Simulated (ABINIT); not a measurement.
# Quasiparticle gap of SnS2 (Berndtite-2T) in ABINIT, part 3 of 3

How does a plane-wave GW calculation on SnS2 (Berndtite-2T) run from the first input to the gap?

ABINIT 10.8.3; PBE and many-body steps on it, plane waves. Known limits of the many-body steps: not at the basis limit; no spin-orbit coupling; coarse k mesh.

So far. Step 3 (Bands along the symmetry lines): The gap is 1.418 eV, −0.043 eV from the run before at this level. Step 4 (Empty states on the mesh, 3×3×2 mesh, 138 bands): On this mesh the gap is 1.903 eV. The earlier step found 1.461 eV, so this mesh misses an edge.

The database entry behind the starting cell differs from later determinations by our own check (c about 0.5 % short), so it need not match the best structure at ambient conditions.

**5. Screening, 3×3×2 mesh, 126 bands, screening to 136.1 eV**

The RPA dielectric matrix is built and inverted for each q.

This step: RPA screening on PBE, plane waves, norm-conserving pseudopotentials.

Input file run.abi:

```
acell 3*1.0 Angstrom
rprim 
  3.639000000016 -0.000000000004 0.000000000000
  -1.819500000005 3.151466444388 0.000000000000
  0.000000000000 0.000000000000 5.868000000000
ntypat 2
znucl 50 16
natom 3
typat 1 2 2
xred 
  0.000000000000 0.000000000000 0.000000000000
  0.333333333333 0.666666666667 0.250000000000
  0.666666666667 0.333333333333 0.750000000000
pp_dirpath "pseudos"
pseudos "Sn.upf, S.upf"
ecut 38
ngkpt 3 3 2
nshiftk 1
shiftk 0 0 0
kptopt 1
chksymbreak 0
istwfk *1
occopt 1
irdwfk 1
optdriver 3
nband 126
ecuteps 5
inclvkb 2
awtr 1
symchi 1
indata_prefix "in"
outdata_prefix "out"
tmpdata_prefix "tmp"
```

The run is started by

```
$ OMP_NUM_THREADS=1 mpirun -n 8 abinit run.abi > log
```

Numbers of over 12 decimals in the logs are rounded to 6 here.

The program printed:

```text
.Version 10.8.3 of ABINIT. v10.8.2 released Aug 2026.

 Symmetries : space group P-3 m 1 (#164); Bravais hP (primitive hexag.)
[... echo of the input left out ...]
== DATASET  1 ==================================================================
-   mpi_nproc: 8, omp_nthreads: 1 (-1 if OMP is not activated)

--- !DatasetInfo
iteration_state: {dtset: 1, }
dimensions: {natom: 3, nkpt: 6, mband: 126, nsppol: 1, nspinor: 1, nspden: 1, mpw: 5155, }
cutoff_energies: {ecut:  38.0, pawecutdg:  -1.0, }
electrons: {nelect:   3.40000000E+01, charge:   0.00000000E+00, occopt:   1.00000000E+00, tsmear:   1.00000000E-02, }

 SCREENING: Calculation of the susceptibility and dielectric matrices

 Based on a program developped by R.W. Godby, V. Olevano, G. Onida, and L. Reining.
 Incorporated in ABINIT by V. Olevano, G.-M. Rignanese, and M. Torrent.
.Using double precision arithmetic ; gwpc =  8

[... cell and pseudopotentials left out ...]
--------------------------------------------------------------------------------

 ==== K-mesh for the wavefunctions ====
 Number of points in the irreducible wedge :     6
[... list of points left out ...]
 Together with 12 symmetry operations and time-reversal symmetry
 yields    18 points in the full Brillouin Zone.

 ==== Q-mesh for the screening function ====
 Number of points in the irreducible wedge :     6
[... list of points left out ...]
 Together with 12 symmetry operations and time-reversal symmetry
 yields    18 points in the full Brillouin Zone.

 setmesh: FFT mesh size selected  =    24x   24x   45
          total number of points  =        25920

 vcoul_init : cutoff-mode = AUXILIARY_FUNCTION
 q-points for optical limit:   1
     1)      0.000010    0.000020    0.000030

- screening: taking advantage of time-reversal symmetry
- Maximum band index for partially occupied states nbvw = 17
- Remaining bands to be divided among processors   nbcw = 109
- Number of bands treated by each node ~13

 Number of electrons calculated from density =   34.0000; Expected =   34.0000
 average of density, n =  0.074868
 r_s =    1.4719
 omega_plasma =   26.3939 [eV]

 calculating chi0 at frequencies [eV] :
  1    0.000000E+00    0.000000E+00
  2    0.000000E+00    2.639395E+01

--------------------------------------------------------------------------------
  q-point number  1        q = ( 0.000000, 0.000000, 0.000000) [r.l.u.]
--------------------------------------------------------------------------------
[... chi0 elements left out ...]
 For q-point:  0.000010 0.000020 0.000030
  dielectric constant =  11.0293
  dielectric constant without local fields =  12.8394

  Average fulfillment of the sum rule on Im[epsilon] for q-point    1 :     64.23  [%]
[... wings left out ...]
  q-point number  2        q = ( 0.333333, 0.000000, 0.000000) [r.l.u.]
--------------------------------------------------------------------------------
[... chi0 elements left out ...]
  Average fulfillment of the sum rule on Im[epsilon] for q-point    2 :     68.82  [%]

 [... 4 further q-points ...]
```

It took 12 s on 8 MPI ranks of AMD EPYC 7B13 (Zen 3), shared host; peak memory 1.4 GiB.

Numbers from this step:

- ε∞ with local fields, on this mesh, along the program's q direction: 11.03
- the same without local fields: 12.84
- plasma frequency: 26.39 eV
- plane waves in the screening matrix: 245

Local fields lower ε∞ by 14 %. On a Γ-centred mesh this coarse the value itself is usually too large, while a short band sum pulls it down.

**6. Self-energy, 3×3×2 mesh, 126 bands, screening to 136.1 eV**

The self-energy is evaluated for the states that the input lists, and the levels follow from it, in one-shot runs by the linearised quasiparticle equation.

This step: G0W0 on PBE, plane waves, norm-conserving pseudopotentials.

Edit run.abi of step 5 so:

```diff
@@ -24,8 +24,17 @@
 irdwfk 1
-optdriver 3
+optdriver 4
 nband 126
+gwcalctyp 0
+ecutsigx 38
+symsigma 1
+nkptgw 2
+kptgw 
+  0.0000000000 0.0000000000 0.0000000000
+  0.3333333333 0.0000000000 0.5000000000
+bdgw 
+  15 19
+  16 19
 ecuteps 5
-inclvkb 2
-awtr 1
-symchi 1
+irdscr 1
+ppmodel 1
 indata_prefix "in"
```

The program printed:

```text
.Version 10.8.3 of ABINIT. v10.8.2 released Aug 2026.

 Symmetries : space group P-3 m 1 (#164); Bravais hP (primitive hexag.)
[... echo of the input left out ...]
== DATASET  1 ==================================================================
-   mpi_nproc: 8, omp_nthreads: 1 (-1 if OMP is not activated)

--- !DatasetInfo
iteration_state: {dtset: 1, }
dimensions: {natom: 3, nkpt: 6, mband: 126, nsppol: 1, nspinor: 1, nspden: 1, mpw: 5155, }
cutoff_energies: {ecut:  38.0, pawecutdg:  -1.0, }
electrons: {nelect:   3.40000000E+01, charge:   0.00000000E+00, occopt:   1.00000000E+00, tsmear:   1.00000000E-02, }

 SIGMA: Calculation of the GW corrections

 Based on a program developped by R.W. Godby, V. Olevano, G. Onida, and L. Reining.
 Incorporated in ABINIT by V. Olevano, G.-M. Rignanese, and M. Torrent.
.Using double precision arithmetic ; gwpc =  8

[... cell and pseudopotentials left out ...]
--------------------------------------------------------------------------------

 ==== K-mesh for the wavefunctions ====
 Number of points in the irreducible wedge :     6
[... list of points left out ...]
 Together with 12 symmetry operations and time-reversal symmetry
 yields    18 points in the full Brillouin Zone.

 ==== Q-mesh for screening function ====
 Number of points in the irreducible wedge :     6
[... list of points left out ...]
 Together with 12 symmetry operations and time-reversal symmetry
 yields    18 points in the full Brillouin Zone.

 vcoul_init : cutoff-mode = AUXILIARY_FUNCTION
 q-points for optical limit:   1
     1)      0.000010    0.000020    0.000030
 setmesh: FFT mesh size selected  =    36x   36x   64
          total number of points  =        82944

 Number of electrons calculated from density =   34.0000; Expected =   34.0000
 average of density, n =  0.074868
 r_s =    1.4719
 omega_plasma =   26.3939 [eV]

 === KS Band Gaps ===
  >>>> For spin  1
   Minimum direct gap =   1.9668 [eV], located at k-point      :   0.0000  0.0000  0.0000
   Fundamental gap    =   1.9035 [eV], Top of valence bands at :   0.0000  0.0000  0.0000
                                       Bottom of conduction at :   0.3333  0.0000  0.5000
 SIGMA fundamental parameters:
 PLASMON POLE MODEL  1
 number of plane-waves for SigmaX                 5155
 number of plane-waves for SigmaC and W            245
 number of plane-waves for wavefunctions          5155
 number of bands                                   126
 number of independent spin polarizations            1
 number of spinorial components                      1
 number of k-points in IBZ                           6
 number of q-points in IBZ                           6
 number of symmetry operations                      12
 number of k-points in BZ                           18
 number of q-points in BZ                           18
 number of frequencies for dSigma/dE                 9
 frequency step for dSigma/dE [eV]                0.25
 number of omega for Sigma on real axis              0
 max omega for Sigma on real axis  [eV]           0.00
 zcut for avoiding poles [eV]                     0.10

 EPSILON^-1 parameters (SCR file):
 dimension of the eps^-1 matrix on file            245
 dimension of the eps^-1 matrix used               245
 number of plane-waves for wavefunctions          5155
 number of bands                                   126
 number of q-points in IBZ                           6
 number of frequencies                               2
 number of real frequencies                          1
 number of imag frequencies                          1

 matrix elements of self-energy operator (all in [eV])

 Perturbative Calculation

--- !SelfEnergy_ee
iteration_state: {dtset: 1, }
kpoint     : [   0.000,    0.000,    0.000, ]
spin       : 1
KS_gap     :    1.967
QP_gap     :    2.882
Delta_QP_KS:    0.915
data: !SigmaeeData |
     Band     E0 <VxcDFT>   SigX SigC(E0)      Z dSigC/dE  Sig(E)    E-E0       E
       15   4.476 -13.684 -16.341   2.157   0.771  -0.297 -14.070  -0.385   4.090
       16   4.476 -13.684 -16.341   2.157   0.771  -0.297 -14.070  -0.385   4.090
       17   4.862 -13.523 -16.120   2.074   0.772  -0.295 -13.927  -0.404   4.458
       18   6.828 -13.103  -8.858  -3.605   0.798  -0.253 -12.592   0.512   7.340
       19   8.516 -10.943  -6.247  -4.182   0.809  -0.236 -10.527   0.417   8.932

--- !SelfEnergy_ee
iteration_state: {dtset: 1, }
kpoint     : [   0.333,    0.000,    0.500, ]
spin       : 1
KS_gap     :    2.444
QP_gap     :    3.349
Delta_QP_KS:    0.905
data: !SigmaeeData |
     Band     E0 <VxcDFT>   SigX SigC(E0)      Z dSigC/dE  Sig(E)    E-E0       E
       16   3.792 -12.736 -15.637   2.277   0.773  -0.293 -13.218  -0.482   3.310
       17   4.321 -13.384 -16.086   2.162   0.771  -0.297 -13.800  -0.416   3.905
       18   6.765 -12.867  -8.929  -3.323   0.796  -0.256 -12.378   0.489   7.254
       19   9.841 -11.001  -6.263  -4.249   0.802  -0.246 -10.608   0.393  10.234

== END DATASET(S) ==============================================================
================================================================================

 -outvars: echo values of variables after computation  --------
           etotal      0.0000000000E+00
            nband         126
             nkpt           6
          spgroup         164
 [... the other variables as echoed above ...]

 Calculation completed.
```

Elapsed: 7.1 s, on 8 MPI ranks; peak memory 1.2 GiB; 55 s of CPU time.

This step gave:

* G0W0 gap on the points computed: 2.796 eV
* starting gap on the mesh: 1.903 eV
* k of the valence top: 0, 0, 0
* k of the conduction bottom: 0.3333, 0, 0.5
* Z at the valence top: 0.772
* Z at the conduction bottom: 0.796
* least direct G0W0 gap on the computed points: 2.882 eV

The gap on the mesh goes from 1.90 eV to 2.80 eV, a correction of +0.89 eV. The start differs from the 1.46 eV found before because the two sample other k points.

Limits: finite bands, cutoff and mesh; no spin-orbit coupling; coarse k mesh. v1 is the top filled band, c1 the lowest empty one. The levels before and after the correction (eV, zero at the valence-band top of each column):

```csv
,conduction bottom,valence top
Kohn-Sham,1.90,0.00
G0W0,2.80,0.00
```

```csv
,level,energy (eV)
Kohn-Sham,Γ v3-v2,-0.386
Kohn-Sham,Γ v1,0.000
Kohn-Sham,Γ c1,1.967
Kohn-Sham,Γ c2,3.654
Kohn-Sham,(0.333 0 0.5) v2,-1.070
Kohn-Sham,(0.333 0 0.5) v1,-0.541
Kohn-Sham,(0.333 0 0.5) c1,1.903
Kohn-Sham,(0.333 0 0.5) c2,4.980
G0W0,Γ v3-v2,-0.368
G0W0,Γ v1,0.000
G0W0,Γ c1,2.882
G0W0,Γ c2,4.474
G0W0,(0.333 0 0.5) v2,-1.148
G0W0,(0.333 0 0.5) v1,-0.553
G0W0,(0.333 0 0.5) c1,2.796
G0W0,(0.333 0 0.5) c2,5.776
```

**7. Where the time went**

Times are wall times on the hardware named with each run, good to a factor of about two.

```csv
step,time,share,memory (GiB)
ground state,14 s,18 %,0.71
bands along the symmetry lines,20 s,26 %,0.7
empty states on the mesh,23 s,30 %,0.55
screening,12 s,16 %,1.4
self-energy,7.1 s,10 %,1.2
```

**8. What came out**

```
PBE gap                              : 1.42 eV, indirect
G0W0 gap on the mesh                 : 2.80 eV
G0W0 gap over the zone (rigid shift) : 2.31 eV
GW settings                          : 3×3×2 mesh, 126 bands, screening to 136.1 eV, Godby-Needs plasmon pole
known limits                         : not at the basis limit; no spin-orbit coupling; coarse k mesh
```

What this shows: G0W0 moves the gap on the mesh from 1.90 eV to 2.80 eV (+0.89 eV), with Z of 0.77 and 0.80 at the edges. The mesh misses the band edges by 0.49 eV in all; a rigid shift gives 2.31 eV for the zone. Local fields lower the RPA ε∞ on this mesh from 12.84 to 11.03; a Γ-centred mesh this coarse tends to raise both, most where the direct gap is narrow, while a short band sum lowers them. Only 2 of the mesh's irreducible points were corrected, so a valley elsewhere could overtake. Bands and cutoff are finite, so the gap is not at the basis limit. The miss can reach some tenths of an eV and take either sign; the mesh is an error of its own. In the G0W0 run levels were corrected at 2 k points alone, so a gap called «on the mesh» is the least over those, and an edge elsewhere would be missed. A denser mesh or path gives a starting gap of 1.42 eV: the GW mesh misses a band edge, so its gaps are not the fundamental one. The 3×3×2 mesh is coarse for this cell, which bears on the long-range parts of exchange and screening. The many-body steps are scalar-relativistic: spin-orbit coupling is not in them.

[Paths, hosts, dates, memory and timing lines, banners, echoed tables and standing remarks are left out of the program output.]

[Logs are printed without paths, hosts, clocks, repeated set-up lines and the standing remarks that a program may print on its own settings, such as how far it seeks lower states.]

[Runs of the session that timed out or met a known fault of the program may be left out.]

[Hosts, paths, dates, database ids (printed as entryN), source tags and the programs' standing remarks are cut or masked in the printed files.]

[G0W0 gaps are taken among the corrected bands and points alone; a level outside them can change the order at an edge.]

[Where the unnamed code stands beside ABINIT at settings called matched, ABINIT's density can come from a denser mesh and the files from another edition; pairs whose starting gaps differed by over 0.03 eV were left out, so agreement reads better than it is.]
